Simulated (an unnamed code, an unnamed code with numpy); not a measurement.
# WO3: band edges against volume, part 2 of 2

Wanted: the band edges of WO3 over a range of volumes. The cell was relaxed beforehand at this level; its volume lies 0.5 % under that of the starting entry.

unnamed code; DFT PBEsol, scalar-relativistic, plane waves, PAW.

So far, gap on the ground-state mesh (eV): step 2 (tighter thresholds) 0.582; step 5 (curvature at the band edges, V/V0 1.06) 0.508; step 8 (curvature at the band edges, V/V0 1.03) 0.544; step 11 (effective masses, V/V0 0.97) 0.620; step 14 (effective masses, V/V0 0.94) 0.657.

## Step 16: Band mesh and path, V/V0 0.9

input.yaml

```yaml
crystal:
  lattice:
    - [3.668221143, 0.0, 0.0]
    - [0.0, 3.668221143, 0.0]
    - [0.0, 0.0, 3.668221143]
  atoms:
    - { symbol: W, position: [0.0, 0.0, 0.0] }
    - { symbol: O, position: [0.0, 0.0, 0.5] }
    - { symbol: O, position: [0.0, 0.5, 0.0] }
    - { symbol: O, position: [0.5, 0.0, 0.0] }
kpoints:
  mp_grid: { grid: [10, 10, 10] }
  band_path:
    path:
      - [[0.0, 0.0, 0.0], [0.0, 0.5, 0.0], [0.5, 0.5, 0.0], [0.0, 0.0, 0.0], [0.5, 0.5, 0.5], [0.0, 0.5, 0.0]]
      - [[0.5, 0.5, 0.5], [0.5, 0.5, 0.0]]
    npoints: 8
hamiltonian:
  xc: pbesol
scf:
  occupations: { method: gaussian, width: 0.01 }
  n_extra_bands: 10
output:
  eigenvalues: true
  boltztrap: { nscf_kmesh: [12, 12, 12] }
checkpoint:
  read: start.run
  write: ck
  compress: false
  write_wavefunctions: false
  write_every: 100000
```

Started as:

```bash
> dft run input.yaml --threads 4 --pin off --max-ram 8192MiB --backend cpu --events-out ev --progress --plain --runs-dir out
```

Run time: 2.8 s. Hardware: 4 threads of Intel Xeon Platinum 8488C (Sapphire Rapids), shared host; peak memory 0.5 GiB.

## Step 17: Effective masses, V/V0 0.9

input.yaml, the sections that differ from step 16:

```yaml
kpoints:
  mp_grid: { grid: [10, 10, 10] }
output:
  eigenvalues: true
  eigenstates:
    kpoints:
      - [0.0, 0.0, 0.0]
      - [0.004670524, 0.0, 0.0]
      - [0.0, 0.004670524, 0.0]
      - [0.0, 0.0, 0.004670524]
      - [0.003302559, 0.003302559, 0.0]
      - [0.003302559, -0.003302559, 0.0]
      - [0.003302559, 0.0, 0.003302559]
      - [0.003302559, 0.0, -0.003302559]
      [... 98 more points cut here ...]
# crystal, hamiltonian, scf, checkpoint: as in step 16
```

The job ended after 2.5 s (4 threads; peak memory 0.49 GiB; 8.5 s of CPU time).

Principal masses from central differences at 0.008 and 0.03 1/Å; none where several bands meet, where no mass tensor could be fitted or where the gap at the point is too small for a parabola. Band extrema:

| band | point | k1 | k2 | k3 | valleys in the zone | degeneracy | E - E_VBM (eV) | direct gap there (eV) | m1 (m_e) | m2 (m_e) | m3 (m_e) | DOS mass of one valley (m_e) | conductivity mass (m_e) | non-parabolicity (1/eV) |
| --- | --- | --- | --- | --- | --- | --- | --- | --- | --- | --- | --- | --- | --- | --- |
| conduction | Γ | 0 | 0 | 0 | 1 | 3 | 0.7098 | 1.741 | - | - | - | - | - | - |
| valence | R | -0.5 | -0.5 | -0.5 | 1 | 3 | 0 | 6.485 | - | - | - | - | - | - |

At V/V0 = 0.9 the gap is 0.71 eV, from R to Γ, against 0.66 eV (R to Γ) at 0.94.

## Step 18: Another volume, V/V0 0.85

The cell differs from the one that the last finished run ended in (a 3.668 → 3.599 Å, b 3.668 → 3.599 Å, c 3.668 → 3.599 Å).

input.yaml

```yaml
crystal:
  lattice:
    - [3.5989928333, 0.0, 0.0]
    - [0.0, 3.5989928333, 0.0]
    - [0.0, 0.0, 3.5989928333]
  atoms:
    - { symbol: W, position: [0.0, 0.0, 0.0] }
    - { symbol: O, position: [0.0, 0.0, 0.5] }
    - { symbol: O, position: [0.0, 0.5, 0.0] }
    - { symbol: O, position: [0.5, 0.0, 0.0] }
kpoints:
  mp_grid: { grid: [10, 10, 10] }
hamiltonian:
  xc: pbesol
scf:
  occupations: { method: gaussian, width: 0.02 }
output:
  forces: true
  stress: true
  eigenvalues: true
  write_density: true
  write_potential: true
  elf: true
  volumetric_format: npy
```

Wall time 1.7 s (4 threads); peak memory 0.5 GiB.

The run ends at a pressure of 57.61 GPa.

## Step 19: Band mesh and path, V/V0 0.85

input.yaml, the sections that differ from step 18:

```yaml
kpoints:
  mp_grid: { grid: [10, 10, 10] }
  band_path:
    path:
      - [[0.0, 0.0, 0.0], [0.0, 0.5, 0.0], [0.5, 0.5, 0.0], [0.0, 0.0, 0.0], [0.5, 0.5, 0.5], [0.0, 0.5, 0.0]]
      - [[0.5, 0.5, 0.5], [0.5, 0.5, 0.0]]
    npoints: 8
scf:
  occupations: { method: gaussian, width: 0.01 }
  n_extra_bands: 10
output:
  eigenvalues: true
  boltztrap: { nscf_kmesh: [12, 12, 12] }
checkpoint:
  read: start.run
  write: ck
  compress: false
  write_wavefunctions: false
  write_every: 100000
# crystal, hamiltonian: as in step 18
```

Elapsed: 2.7 s, on 4 threads; peak memory 0.49 GiB.

Electronic bands along the path, in eV, zero at the Fermi level of the run; v1 is the highest filled band, c1 the lowest empty one:

| point | v4 | v3 | v2 | v1 | c1 | c2 | c3 |
| --- | --- | --- | --- | --- | --- | --- | --- |
| Γ | -1.90 | -1.37 | -1.37 | -1.37 | 0.39 | 0.39 | 0.39 |
| halfway | -2.81 | -2.11 | -1.47 | -1.47 | 0.43 | 2.88 | 2.88 |
| X | -2.98 | -2.32 | -1.47 | -1.47 | 0.47 | 4.83 | 4.83 |
| halfway | -2.90 | -2.48 | -2.06 | -1.14 | 2.92 | 4.84 | 5.46 |
| M | -2.81 | -2.81 | -2.13 | -0.40 | 4.86 | 4.86 | 6.61 |
| halfway | -2.58 | -2.51 | -2.00 | -1.35 | 2.79 | 3.01 | 3.94 |
| Γ | -1.90 | -1.37 | -1.37 | -1.37 | 0.39 | 0.39 | 0.39 |
| halfway | -4.52 | -1.53 | -1.53 | -1.19 | 3.71 | 4.10 | 4.10 |
| R | -7.00 | -0.39 | -0.39 | -0.39 | 6.65 | 6.65 | 6.65 |
| halfway | -4.76 | -1.41 | -1.38 | -1.00 | 3.99 | 5.37 | 5.60 |
| X | -2.98 | -2.32 | -1.47 | -1.47 | 0.47 | 4.83 | 4.83 |
| jump to R | -7.00 | -0.39 | -0.39 | -0.39 | 6.65 | 6.65 | 6.65 |
| halfway | -5.20 | -1.17 | -1.17 | -0.40 | 5.51 | 5.51 | 6.63 |
| M | -2.81 | -2.81 | -2.13 | -0.40 | 4.86 | 4.86 | 6.61 |

On this path the gap is indirect, 0.77 eV, with the valence top at R and the conduction bottom at Γ. The least direct gap is 1.75 eV.

## Step 20: Curvature at the band edges, V/V0 0.85

input.yaml, the sections that differ from step 19:

```yaml
kpoints:
  mp_grid: { grid: [10, 10, 10] }
output:
  eigenvalues: true
  eigenstates:
    kpoints:
      - [0.0, 0.0, 0.0]
      - [0.00458238, 0.0, 0.0]
      - [0.0, 0.00458238, 0.0]
      - [0.0, 0.0, 0.00458238]
      - [0.003240232, 0.003240232, 0.0]
      - [0.003240232, -0.003240232, 0.0]
      - [0.003240232, 0.0, 0.003240232]
      - [0.003240232, 0.0, -0.003240232]
      [... 98 more points cut here ...]
# crystal, hamiltonian, scf, checkpoint: as in step 19
```

Run time: 2.1 s. Hardware: 4 threads; peak memory 0.49 GiB; 7.3 s of CPU time.

At V/V0 = 0.85 the gap is 0.77 eV, from R to Γ, against 0.71 eV (R to Γ) at 0.9.

## Step 21: The series

This step: DFT PBEsol, scalar-relativistic, plane waves, PAW (unnamed code with numpy post-processing).

Series, by row:

| V/V0 | pressure (GPa) | gap (eV) | VBM | CBM | electron conductivity mass (m_e) | hole conductivity mass (m_e) |
| --- | --- | --- | --- | --- | --- | --- |
| 1.06 | -12.63 | 0.508 | R | Γ | 0.276 | 2.06 |
| 1.03 | -6.84 | 0.5444 | R | Γ | 0.274 | 2.01 |
| 0.97 | 8.07 | 0.6197 | R | Γ | 0.271 | 1.9 |
| 0.94 | 17.57 | 0.6567 | R | Γ | 0.269 | 1.85 |
| 0.9 | 32.94 | 0.7098 | R | Γ | 0.268 | 1.78 |
| 0.85 | 57.61 | 0.7747 | R | Γ | 0.264 | 1.71 |

Table of gap by pressure:

| pressure (GPa) | gap (eV) |
| --- | --- |
| -12.6 | 0.508 |
| -6.8 | 0.544 |
| 8.1 | 0.620 |
| 17.6 | 0.657 |
| 32.9 | 0.710 |
| 57.6 | 0.775 |

## Step 22: Summary of results

| Item | Value |
| --- | --- |
| V/V0, first and last | 1.06 and 0.85 |
| pressure (GPa), first and last | -12.63 and 57.61 |
| gap (eV), first and last | 0.508 and 0.7747 |
| electron conductivity mass (m_e), first and last | 0.276 and 0.264 |
| hole conductivity mass (m_e), first and last | 2.06 and 1.71 |

What this shows: A parabola through the 4 points from -12.6 to 17.6 GPa with the conduction minimum at Γ gives a gap of 0.58 eV and a slope of 5 meV/GPa at zero pressure. The gap opens with pressure over the whole range. A real crystal may change phase within this range. Semilocal functionals usually give gaps that are too small, and light masses that are too light along with them. Spin–orbit coupling is left out, which can shift and split bands of the heavier elements.

[Launcher and loader lines and one remark on files are left out of these logs.]

[Logs are printed without paths, hosts, clocks, repeated set-up lines and the standing remarks that a program may print on its own settings, such as how far it seeks lower states.]

[Hosts, paths, dates, database ids (printed as entryN), source tags and the programs' standing remarks are cut or masked in the printed files.]
